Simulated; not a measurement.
# Li2MnO2 with random displacements of 0.08 Å: unfolded bands

How much of the parent's band structure survives atomic motion in Li2MnO2 with random displacements of 0.08 Å?

Method: DFT, LDA+U, plane-wave PAW, default files, scalar-relativistic.

In doubt: warnings of the run leave room for a lower electronic state, so energies may not be the lowest and differences between runs may mislead.

### 1. Set-up

The cell holds 20 atoms: 4 Mn, 8 O and 8 Li. Its edges and angles: a = 6.191 Å, b = 6.191 Å, c = 6.390 Å, α = 105.0°, β = 105.0°, γ = 117.9°. It derives from Li2MnO2. How the cell was made: thermal; rms displacement (Å): 0.08.

### 2. Unfolding onto the small cell

The supercell folds the bands of 4 small cells together. Projecting each state on the small cell's wave vectors undoes that and gives the initial-state part of what angle-resolved photoemission maps, without matrix elements.

The input, input.yaml:

```yaml
crystal:
  lattice:
    - [-1.5975, 2.7669511651, -5.303]
    - [-1.5975, 2.7669511651, 5.303]
    - [6.39, 0.0, 0.0]
  atoms:
    - { symbol: Mn, position: [0.9768486857, 0.9804902392, 0.0040868465], spin: 4.0 }
    - { symbol: Mn, position: [0.4971609226, 0.4952831164, 0.9940070731], spin: 4.0 }
    - { symbol: Mn, position: [0.001832118, 0.994296293, 0.4844312948], spin: 4.0 }
    - { symbol: Mn, position: [0.5034201699, 0.5003488294, 0.5249614632], spin: 4.0 }
    - { symbol: O, position: [0.790185972, 0.5319958312, 0.3285122569] }
    - { symbol: O, position: [0.2962280393, 0.0451502873, 0.3325198049] }
    - { symbol: O, position: [0.7893933953, 0.5406046911, 0.8394223666] }
    - { symbol: O, position: [0.2979165398, 0.0445161031, 0.8467816203] }
    - { symbol: O, position: [0.2049176524, 0.4707718647, 0.1676007876] }
    - { symbol: O, position: [0.7024355304, 0.9601654724, 0.1637013884] }
    - { symbol: O, position: [0.202555162, 0.459241892, 0.6590417782] }
    - { symbol: O, position: [0.7066789316, 0.9615154005, 0.6712434529] }
    - { symbol: Li, position: [0.0415366952, 0.6421783899, 0.1504863265] }
    - { symbol: Li, position: [0.5280898534, 0.143191453, 0.1557592547] }
    - { symbol: Li, position: [0.0197354761, 0.6289630179, 0.6589597676] }
    - { symbol: Li, position: [0.5373100984, 0.1528198658, 0.6721512243] }
    - { symbol: Li, position: [0.9813398051, 0.3705497423, 0.3393733198] }
    - { symbol: Li, position: [0.4735045421, 0.8695783299, 0.3290781564] }
    - { symbol: Li, position: [0.9636351117, 0.3566309943, 0.8285137061] }
    - { symbol: Li, position: [0.474786849, 0.8700665638, 0.8181870555] }
magnetization:
  spin_polarized: true
kpoints:
  mp_grid: { grid: [4, 4, 4] }
scf:
  occupations: { method: fermi_dirac, width: 0.02 }
  n_extra_bands: 16
hamiltonian:
  xc: lda
  pseudopotentials: { kind: paw }
  hubbard: [{ species: Mn, l: d, u_eff: 3.9 }]
output:
  forces: true
  stress: true
  dos:
    projected:
      site_lists:
        Mn: [0, 1, 2, 3]
        O: [4, 5, 6, 7, 8, 9, 10, 11]
        Li: [12, 13, 14, 15, 16, 17, 18, 19]
    de: 0.05
    e_range: [-30, 12]
    method: { smearing: { sigma: 0.1, scheme: gaussian } }
  eigenstates:
    kpoints:
      - [0.0, 0.0, 0.0]
      - [0.0, 0.0, 0.1]
      - [0.0, 0.0, 0.2]
      - [0.0, 0.0, 0.3]
      - [0.0, 0.0, 0.4]
      - [0.0, 0.0, 0.5]
      # [... 36 more points ...]
      - [-0.2222225, -0.2222225, -0.27777833]
      - [-0.166667, -0.166667, -0.333334]
    e_range: [-7.0, 6.0]
    unfold: { supercell_matrix: [[0, 1, -1], [0, 1, 1], [2, 0, 0]] }
```

Run with:

```
> dft run input.yaml --threads 2 --pin off --max-ram 6144MiB --backend cpu --events-out ev --progress --plain --runs-dir out
```

Numbers of over 12 decimals in the logs are rounded to 6 here.

Output:

```text
Warning: the band count 82 (scf.n_extra_bands) hosts the net moment |M| = 16.0000 μB (N_el = 132) but caps the reachable moment at 2·n_bands − N_el = 32.0000 μB, below the 94 bands that the automatic rule leaves for it — a moment growing past the seed, or the majority channel's smearing tail, pins there with fewer empty majority states than that count leaves; raise or omit scf.n_extra_bands unless the cap is intended
Mn: projections on atomic orbitals take those of the free atom [Ne] 3s2 3p6 3d5 4s2, of charge +0.00 (hamiltonian.pseudopotentials.projection_atoms); the dataset's partial waves leave at most 9.0e-7 of an orbital's norm unspanned inside its sphere
O: projections on atomic orbitals take those of the free atom [He] 2s2 2p4, of charge +0.00 (hamiltonian.pseudopotentials.projection_atoms); the dataset's partial waves leave at most 1.9e-8 of an orbital's norm unspanned inside its sphere
Li: projections on atomic orbitals take those of the free atom 1s2 2s1, of charge +0.00 (hamiltonian.pseudopotentials.projection_atoms); the dataset's partial waves leave at most 8.9e-11 of an orbital's norm unspanned inside its sphere
scf.n_extra_bands = 16 over 66 filled bands (N_el = 132.0): the run solves 82 bands
Engine: dft, aarch64-unknown-linux-gnu
Pseudopotentials: kind: paw
Pseudopotential: Mn, paw, valence charge 15, recommended cutoff 420 eV (normal), Mn.paw
Pseudopotential: O, paw, valence charge 6, recommended cutoff 420 eV (normal), O.paw
Pseudopotential: Li, paw, valence charge 3, recommended cutoff 420 eV (normal), Li.paw
Functional definition: SPW92
  exchange = slater_x
  correlation = pw_c
Crystal: 20 atoms, lattice volume = 187.523 Å³
Basis set: ecut = 420 eV, 3673 PW (Γ)
Bands: 82, of which v1, the nominal top of the filled ones, is band 66 counted from 1 (65 counted from 0)
Symmetry: 1 space group operations
Space group: P1 (ITA 1), of the structure as read, at distance tolerance 5.7e-5 Å
Magnetic group: BNS 1.1 (UNI 1), of the structure as read, at distance tolerance 5.7e-5 Å
k-points: 36 of 64 (time reversal used)
Non-local potential: Mn, projectors of the file, l = 0: 3, l = 1: 2, l = 2: 3, l = 3: 1
Non-local potential: O, projectors of the file, l = 0: 2, l = 1: 2, l = 2: 1
Non-local potential: Li, projectors of the file, l = 0: 3, l = 1: 2, l = 2: 1
PAW form: soft (Blöchl's): semilocal exchange-correlation on the pseudo side does not see the compensation charge
PAW frozen core: Mn, regenerated for the run's functional, and the local potential with it (the file was generated under x = pbe(κ = 0.804, μ = 0.219515), c = pbe(β = 0.066725))
PAW frozen core: O, regenerated for the run's functional, and the local potential with it (the file was generated under x = pbe(κ = 0.804, μ = 0.219515), c = pbe(β = 0.066725))
PAW one-centre angular grid: Mn, 590 points (default); XC on 64 Gauss nodes
PAW one-centre angular grid: O, 110 points (default); XC on 64 Gauss nodes
PAW one-centre angular grid: Li, 110 points (default); XC on 64 Gauss nodes
Initial density: superposition of atomic densities (chi_scale 0.1, normalization cell, long waves kept (reshape's long-wave potential 0.22 eV rms))
Starting moments: Σ|m| = 16 μB on 4 of 20 sites
Initial wavefunctions: pseudopotential atomic-orbital guess
Functional: x = slater, c = lda
SCF iter   1: F=—  HF=-21438.099982 eV  |F-HF|=—  |Δ(HF+E_count)|=         —  Δρ=1.26e-1 (↑1.26e-1 ↓1.10e-1)  dr2=8.79e1  dr2_m=1.69e0  M=18.874 μB ∫|m|=18.874 μB  β_m=1.00  ethr=3.10e-3  ⟨swp⟩=5.9  Hψ=21095  notcnv=0
preconditioner: auto → Kerker (q_TF=auto, 2.573 Å⁻¹)  [metal: Δε(μ)=0.003 eV  Ē_g=8.567 eV  σ=0.020 eV  W_gap=0.04  n_scr=58 (ndim 8)  ℏωp=24.9 eV  f_vac=0.000  D(μ)=6.30/eV (n_scr^D=46)]
spin=Collinear: Kerker preconditioning applied to the charge; magnetization (m = ρ↑ − ρ↓) channel mixes plain (no charge-response kernel on spin).
SCF iter   2: F=—  HF=-21426.889702 eV  |F-HF|=—  |Δ(HF+E_count)|=    1.12e1  Δρ=6.69e-2 (↑6.69e-2 ↓3.54e-2)  dr2=4.50e0  dr2_m=3.88e0  M=20.000 μB ∫|m|=20.000 μB  β_m=1.00  ethr=3.10e-3  ⟨swp⟩=3.5  Hψ=14269  notcnv=0  defer=230
preconditioner: auto → Resta (q_TF=auto, 2.573 Å⁻¹)  ε∞=7.5  [insulator: Δε(μ)=2.227 eV  Ē_g=9.781 eV  σ=0.020 eV  W_gap=1.00  n_scr=58 (ndim 8)  ℏωp=24.9 eV  f_vac=0.000  D(μ)=0.00/eV (n_scr^D=0)  ε∞_Penn≈7.5]
spin=Collinear: Resta preconditioning applied to the charge; magnetization (m = ρ↑ − ρ↓) channel mixes plain (no charge-response kernel on spin).
SCF iter   3: F=—  HF=-21425.907400 eV  |F-HF|=—  |Δ(HF+E_count)|=   9.82e-1  Δρ=1.71e-2 (↑1.71e-2 ↓1.35e-2)  dr2=1.72e0  dr2_m=5.32e-2  M=20.000 μB ∫|m|=20.000 μB  β_m=1.00  ethr=3.10e-3  ⟨swp⟩=2.6  Hψ=9188  notcnv=0  defer=223
SCF iter   4: F=—  HF=-21426.430117 eV  |F-HF|=—  |Δ(HF+E_count)|=   5.23e-1  Δρ=8.14e-3 (↑8.14e-3 ↓5.68e-3)  dr2=2.21e-1  dr2_m=9.21e-3  M=20.000 μB ∫|m|=20.000 μB  β_m=0.30  ethr=1.31e-3  ⟨swp⟩=2.9  Hψ=12340  notcnv=0  defer=219
Mixer restart at iter 4: flushing history
spin-set hold released at iteration 4 (site moments contracting): the magnetisation degrees of freedom join the quasi-Newton model from the next iteration; the mixer history was flushed
SCF iter   5: F=—  HF=-21426.858474 eV  |F-HF|=—  |Δ(HF+E_count)|=   4.28e-1  Δρ=5.36e-3 (↑5.36e-3 ↓4.39e-3)  dr2=1.30e-1  dr2_m=5.25e-3  M=20.000 μB ∫|m|=20.000 μB  β_m=0.65  ethr=1.68e-4  ⟨swp⟩=2.5  Hψ=7260  notcnv=0  defer=201
SCF iter   6: F=—  HF=-21427.296268 eV  |F-HF|=—  |Δ(HF+E_count)|=   4.38e-1  Δρ=2.15e-3 (↑2.15e-3 ↓1.59e-3)  dr2=1.77e-2  dr2_m=6.66e-4  M=20.000 μB ∫|m|=20.000 μB  β_m=0.65  ethr=9.85e-5  ⟨swp⟩=3.1  Hψ=12288  notcnv=0  defer=201
SCF iter   7: F=—  HF=-21427.294246 eV  |F-HF|=—  |Δ(HF+E_count)|=   2.02e-3  Δρ=8.70e-4 (↑5.61e-4 ↓8.70e-4)  dr2=4.44e-3  dr2_m=1.82e-4  M=20.000 μB ∫|m|=20.000 μB  β_m=0.76  ethr=1.34e-5  ⟨swp⟩=2.3  Hψ=9461  notcnv=0  defer=197
SCF iter   8: F=—  HF=-21427.294392 eV  |F-HF|=—  |Δ(HF+E_count)|=   1.46e-4  Δρ=4.82e-4 (↑4.82e-4 ↓2.78e-4)  dr2=8.20e-4  dr2_m=4.83e-5  M=20.000 μB ∫|m|=20.000 μB  β_m=0.70  ethr=3.37e-6  ⟨swp⟩=2.3  Hψ=9398  notcnv=0  defer=195
SCF iter   9: F=—  HF=-21427.294322 eV  |F-HF|=—  |Δ(HF+E_count)|=   6.98e-5  Δρ=1.08e-4 (↑9.21e-5 ↓1.08e-4)  dr2=8.64e-5  dr2_m=1.73e-6  M=20.000 μB ∫|m|=20.000 μB  β_m=0.85  ethr=6.21e-7  ⟨swp⟩=2.1  Hψ=11040  notcnv=0  defer=192
SCF iter  10: F=—  HF=-21427.294339 eV  |F-HF|=—  |Δ(HF+E_count)|=   1.67e-5  Δρ=5.50e-5 (↑5.50e-5 ↓4.34e-5)  dr2=1.59e-5  dr2_m=3.41e-7  M=20.000 μB ∫|m|=20.000 μB  β_m=0.83  ethr=6.54e-8  ⟨swp⟩=2.1  Hψ=8224  notcnv=0  defer=192
SCF iter  11: F=—  HF=-21427.294339 eV  |F-HF|=—  |Δ(HF+E_count)|=   3.32e-7  Δρ=3.24e-5 (↑3.24e-5 ↓3.17e-5)  dr2=6.86e-6  dr2_m=3.18e-8  M=20.000 μB ∫|m|=20.000 μB  β_m=0.70  ethr=1.20e-8  ⟨swp⟩=2.4  Hψ=8795  notcnv=0  defer=192
SCF iter  12: F=—  HF=-21427.294337 eV  |F-HF|=—  |Δ(HF+E_count)|=   1.34e-6  Δρ=7.11e-6 (↑7.11e-6 ↓7.02e-6)  dr2=5.14e-7  dr2_m=2.53e-9  M=20.000 μB ∫|m|=20.000 μB  β_m=0.85  ethr=5.20e-9  ⟨swp⟩=2.0  Hψ=8304  notcnv=0  defer=192
SCF iter  13: F=-21427.294337 eV  HF=-21427.294337 eV  |F-HF|=6.44e-8  |Δ(HF+E_count)|=   5.71e-8  Δρ=3.66e-6 (↑3.66e-6 ↓3.08e-6)  dr2=8.16e-8  dr2_m=1.10e-9  M=20.000 μB ∫|m|=20.000 μB  ethr=7.58e-11  ⟨swp⟩=10.2  Hψ=24084  notcnv=0
SCF 1 converged in 13 iterations: F = -21427.294337 eV  dr2 = 8.16e-8
  greatest PAW one-centre occupation: 1.005 electrons in one spin orbital (limit 2), on the Mn atom at site 0 (counted from 0), in its partial waves of l = 1
WARN: an SCF from antiferromagnetic starting moments (-4.61, -4.62, 4.62, 4.61, 0.00, 0.00, 0.00, 0.00, 0.00, 0.00, 0.00, 0.00, 0.00, 0.00, 0.00, 0.00, 0.00, 0.00, 0.00, 0.00 Bohr magnetons, atom by atom) was not made, by what the run has read of turns of its moments that order reads lower: the deck asks for what bars it, or types moments that do (magnetization.spin_polarized, in the input reference, names some of th [...]
NSCF: frozen V_eff on 44 k-points
SCF converged after 13 iterations
Magnetization: 20.0000 μB (76.0000 up, 56.0000 down)
Absolute magnetization: 20.0000 μB (∫|ρ↑−ρ↓|, with the PAW one-centre terms)
Spin contamination: 0.0173 ħ² per cell (⟨S²⟩ above its minimum at these occupations)
Per-site moments (μB) at R_I (Å): [(4.184509, 0.894572), (4.232884, 0.914843), (4.231288, 0.912903), (4.188487, 0.896901), (0.083336, 0.772106), (0.092580, 0.771921), (0.099849, 0.783989), (0.079380, 0.762166), (0.072708, 0.734133), (0.096623, 0.782263), (0.091326, 0.771369), (0.080983, 0.768802), (0.00326537, 0.734133), (0.00379142, 0.762166), (0.00451448, 0.771369), (0.00471233, 0.788582), (0.00364513, 0.772106), (0.00404466, 0.771921), (0.00457187, 0.783989), (0.00341284, 0.768802)]
Free energy (F): -21427.294337 eV
Harris-Foulkes:  -21427.294337 eV  (|F-HF|=6.44e-8)
Internal energy: -21427.294337 eV  (E = F + TS)
E sigma→0 (E₀):  -21427.294337 eV
Fermi energy:    8.428577 eV
--- Per-component energies (eV) ---
  E_band       = -1924.377261
  E_kinetic    = 2771.181862
  E_local      = -13036.577502  (includes V_loc(G=0)·N_el)
  E_nonlocal   = 1171.336253
  E_hartree    = 5129.010678
  E_xc         = -1109.449069
  E_vxc        = -1428.749676  (∫ρ·V_xc dr)
  E_hubbard    = 2.165024  (on-site DFT+U / exact-exchange correction)
  E_vhub       = -36.785376  (the Hubbard potential's part of the band-sum identity)
  E_paw        = -6323.764874  (= ΣΔE_a)
  E_vpaw       = -1622.812723  (= ΣTr[D̂ρ^β])
  E_aug_tail   = 0.019924  (compensation charges beyond the density's cutoff)
  E_ewald      = -10033.527817
  E_core_change = 2.311184  (= ΣΔE_core)
  E_smearing   = -0.000000  (= −TS)
  E_closure    = -0.000000  (closes the sum)
  Σ components = -21427.294337   (vs F -21427.294337, Δ=0.00e0)
--- Forces (eV/Å), atoms counted from 1 ---
  atom   1  Mn    -0.71881232     1.08981219     0.23733847
  atom   2  Mn     1.00440885    -0.38919417     0.32707905
  atom   3  Mn     0.67695507    -0.29959738     0.02220513
  atom   4  Mn    -1.38489313    -0.09916202     0.37348518
  atom   5  O      0.09958409     0.46226078     0.61731566
  atom   6  O      0.29897812    -0.06419609     0.40645479
  atom   7  O     -0.37155939    -0.03086754     0.05209793
  atom   8  O     -0.81020490    -0.29870254     0.44410795
  atom   9  O     -0.17048033    -0.06295839    -0.82416836
  atom  10  O     -0.02549939     0.09389203    -0.57036066
  atom  11  O      0.25284062     0.03528946    -0.45363454
  atom  12  O     -0.22533763     0.05021527    -0.26654502
  atom  13  Li     0.65371723    -0.13501492     1.01427367
  atom  14  Li     0.29554673     0.07936398     0.69335193
  atom  15  Li     0.01331541     0.35906728     0.92740185
  atom  16  Li     0.03466737    -0.46345357     0.58597254
  atom  17  Li    -0.45316719    -0.12834685    -0.61903751
  atom  18  Li     0.21694446    -0.02952523    -1.05604526
  atom  19  Li     0.08204095     0.12366534    -1.30712286
  atom  20  Li     0.53096207    -0.29253668    -0.60412843
  max |Σ_I F_I| component: 4.15e-5 eV/Å
--- Stress (GPa, compression-positive) ---
       -5.993445       0.407746      -0.116060
        0.407746      -6.220504      -0.169553
       -0.116060      -0.169553      -7.372479
  P = ⅓ Tr σ = -6.5288 GPa (-65.288 kbar)
--- Band table (eV; the first three rows and the last of 72) ---
  k-point 0 ↑: bands = [... 62 lower, 5.1600, 5.1891, 5.2663, 5.6727, 5.8878, 5.9130, 6.5679, 6.6580, ... 12 higher]
  k-point 1 ↑: bands = [... 62 lower, 5.2087, 5.2988, 5.4188, 5.5368, 5.6681, 5.8204, 6.6052, 6.6690, ... 12 higher]
  k-point 2 ↑: bands = [... 62 lower, 5.2664, 5.3380, 5.4622, 5.5057, 5.5671, 5.5927, 6.6389, 6.6879, ... 12 higher]
  k-point 35 ↓: bands = [... 62 lower, 11.6681, 11.7475, 11.9290, 11.9599, 11.9891, 12.0535, 12.2359, 12.2710, ... 12 higher]
Occupation matrices written to <dir>
```

Elapsed: 3 min, on 2 threads of Arm Neoverse V2, shared host; peak memory 1.3 GiB; 5.9 min of CPU time.

This step gave:

| Property | Result |
| --- | --- |
| free energy | -21427.2943 eV |
| Fermi energy | 8.429 eV |
| magnetization | 20 μB |
| absolute magnetization | 20.00 μB |
| symmetry operations | 1 |
| pressure | -6.529 GPa |
| gap on the k-mesh | 2.463 eV |
| zero of energy | valence-band maximum |
| share of occupied states in no projected shell | 0.0136 of the occupied states in the window |

A(k,E), total, spin up over k along the path and E. Zero: valence-band maximum.

Values in eV⁻¹, 12 rows by 16 columns, each cell a mean:
```
0.03 0.03 0.64 0.11 0.02 0.03 0.24 0.20 0.03 0.42 0.94 0.67 0.08 0.05 0.45 0.19
0.03 0.28 0.34 0.03 0.02 0.02 0.03 0.56 0.03 0.04 0.14 0.72 1.01 1.02 0.55 0.03
0.05 0.61 0.02 0.01 0.01 0.01 0.01 0.23 0.24 0.26 0.92 0.34 0.03 0.04 0.02 0.01
0.94 0.05 0.01 0.02 0.01 0.01 0.01 0.02 0.81 0.76 0.03 0.02 0.01 0.01 0.01 0.01
0.04 0.02 0.02 0.02 0.02 0.01 0.02 0.02 0.03 0.04 0.03 0.02 0.02 0.02 0.02 0.02
0.07 0.06 0.07 0.08 0.05 0.04 0.04 0.05 0.06 0.08 0.12 0.06 0.04 0.05 0.05 0.06
1.95 2.04 1.93 1.86 1.92 1.86 1.89 2.00 1.99 2.05 2.01 1.67 1.64 1.93 1.94 1.96
2.69 1.65 0.43 0.20 0.46 0.78 1.05 1.22 2.34 2.19 1.79 2.28 1.91 0.37 0.27 0.32
0.70 1.62 2.37 2.32 2.47 2.26 2.07 2.02 0.93 1.09 1.49 1.44 1.71 2.89 2.81 2.74
2.70 1.93 2.30 2.63 1.48 1.34 1.18 1.31 2.58 2.78 2.77 2.06 1.91 1.92 1.58 0.70
1.35 2.09 2.01 1.90 2.34 2.11 2.62 2.83 1.48 1.42 1.56 2.07 2.06 1.68 2.06 3.45
0.87 1.56 2.01 1.50 2.02 2.89 2.48 1.94 0.95 0.88 1.52 1.82 2.11 2.00 2.34 2.19
```
Columns: k along the path (Å⁻¹) from 0 to 5.49 (not evenly spaced); rows upwards: E (eV) from -5.46 to 5.80.

A(k,E), total, spin dn over k along the path and E. Zero: valence-band maximum.

Ten even steps from '0' (0.0 eV⁻¹) to '9' (5.7 eV⁻¹), each cell a mean:
```
001232232222231100132123334444
566689888656776655665668899753
445521001464225344356653322235
555200000212345655665431000022
021232012000000212100022212200
200001210000000011000000010000
000000000000000000000000000000
000000000000000000000000000000
000000000000000000000000000000
000000000000000000000000000000
000000000000000000000000000000
000000000000000000000000000000
000000000000000000000000000000
753100000000002376542000000000
354432110000134534568643322110
335445553223444433322455555433
012223456676333100111223344453
000222123445431000012222111235
000032221111210000011122211246
001222222222221000100012344311
221000110000000222000000000000
000000000000000000000000000000
```
Columns: k along the path (Å⁻¹) from 0 to 5.49 (not evenly spaced); rows upwards: E (eV) from -5.46 to 5.80.

Peaks of A(k,E) at the labelled points: for each region the eleven nearest the zero at most, each over 6 % of that point's highest, and the highest may be left out; weight and spread sum the levels within three half widths or 0.3 eV, so near peaks share levels. Peaks of the spectral function, the first 40 of 66 rows:

| point | weight on | E (eV) | A (1/eV) | weight near the peak | rms spread of levels (eV) |
| --- | --- | --- | --- | --- | --- |
| Γ | total | -3.01 | 1.354 | 1.08 | 0.084 |
| Γ | total | -2.75 | 5.717 | 1.374 | 0.115 |
| Γ | total | -2.49 | 1.245 | 1.206 | 0.141 |
| Γ | total | -2.15 | 4.24 | 1.738 | 0.139 |
| Γ | total | -2.01 | 4.054 | 1.837 | 0.148 |
| Γ | total | -1.87 | 3.82 | 2 | 0.185 |
| Γ | total | -1.53 | 7.547 | 4.207 | 0.133 |
| Γ | total | -1.31 | 17.68 | 5.891 | 0.164 |
| Γ | total | -1.09 | 11.37 | 4.653 | 0.104 |
| Γ | total | -0.31 | 8.456 | 1.991 | 0.077 |
| Γ | total | 2.45 | 6.109 | 0.974 | 0 |
| M | total | -3.01 | 7.429 | 2.167 | 0.093 |
| M | total | -2.91 | 6.445 | 3.218 | 0.136 |
| M | total | -2.69 | 8.146 | 4.051 | 0.174 |
| M | total | -2.47 | 7.806 | 3.684 | 0.16 |
| M | total | -2.41 | 7.823 | 4.405 | 0.197 |
| M | total | -2.13 | 7.267 | 3.34 | 0.174 |
| M | total | -2.03 | 5.06 | 2.571 | 0.136 |
| M | total | -1.73 | 1.817 | 0.972 | 0.117 |
| M | total | -0.49 | 4.916 | 1.129 | 0.079 |
| M | total | -0.05 | 5.688 | 1.012 | 0.09 |
| M | total | 3.19 | 5.326 | 1.007 | 0.041 |
| K | total | -3.03 | 8.269 | 3.947 | 0.145 |
| K | total | -2.77 | 10.38 | 4.971 | 0.158 |
| K | total | -2.67 | 10.54 | 4.102 | 0.13 |
| K | total | -2.55 | 4.889 | 3.594 | 0.125 |
| K | total | -2.29 | 1.837 | 1.233 | 0.194 |
| K | total | -1.95 | 6.803 | 2.104 | 0.103 |
| K | total | -1.89 | 6.908 | 2.018 | 0.098 |
| K | total | -1.59 | 2.082 | 1.277 | 0.159 |
| K | total | -0.95 | 0.69 | 0.799 | 0.087 |
| K | total | -0.61 | 7.2 | 1.867 | 0.102 |
| K | total | -0.33 | 1.614 | 1.188 | 0.118 |
| A | total | -2.45 | 3.476 | 1.527 | 0.127 |
| A | total | -2.39 | 3.431 | 1.603 | 0.135 |
| A | total | -2.27 | 4.831 | 1.71 | 0.154 |
| A | total | -2.03 | 2.574 | 1.436 | 0.178 |
| A | total | -1.95 | 2.385 | 1.635 | 0.163 |
| A | total | -1.81 | 3.499 | 4.091 | 0.159 |
| A | total | -1.57 | 16.43 | 5.33 | 0.148 |

Edge weights, by row:

| state (among the solved points) | E (eV) | k1 | k2 | k3 | weight |
| --- | --- | --- | --- | --- | --- |
| valence top | 0 | 0 | 0 | 0.5 | 0.825 |
| valence top | 0 | 0.5 | 0.5 | 0 | 0.117 |
| valence top | 0 | 0 | 0.5 | 0 | 0.039 |
| valence top | 0 | 0.5 | 0 | 0.5 | 0.019 |
| conduction bottom | 2.463 | 0 | 0 | 0 | 0.974 |
| conduction bottom | 2.463 | 0.5 | 0.5 | 0.5 | 0.015 |

(Continued in part 2 of 2.)

[Logs are printed without paths, hosts, clocks, repeated set-up lines and the standing remarks that a program may print on its own settings, such as how far it seeks lower states.]

[Hosts, paths, dates, database ids (printed as entryN), source tags and the programs' standing remarks are cut or masked in the printed files.]

[Maps of the electrostatic potential energy from the program leave out the sawtooth potential of an applied field or a dipole correction, so their vacuum need not be flat; work functions include it.]
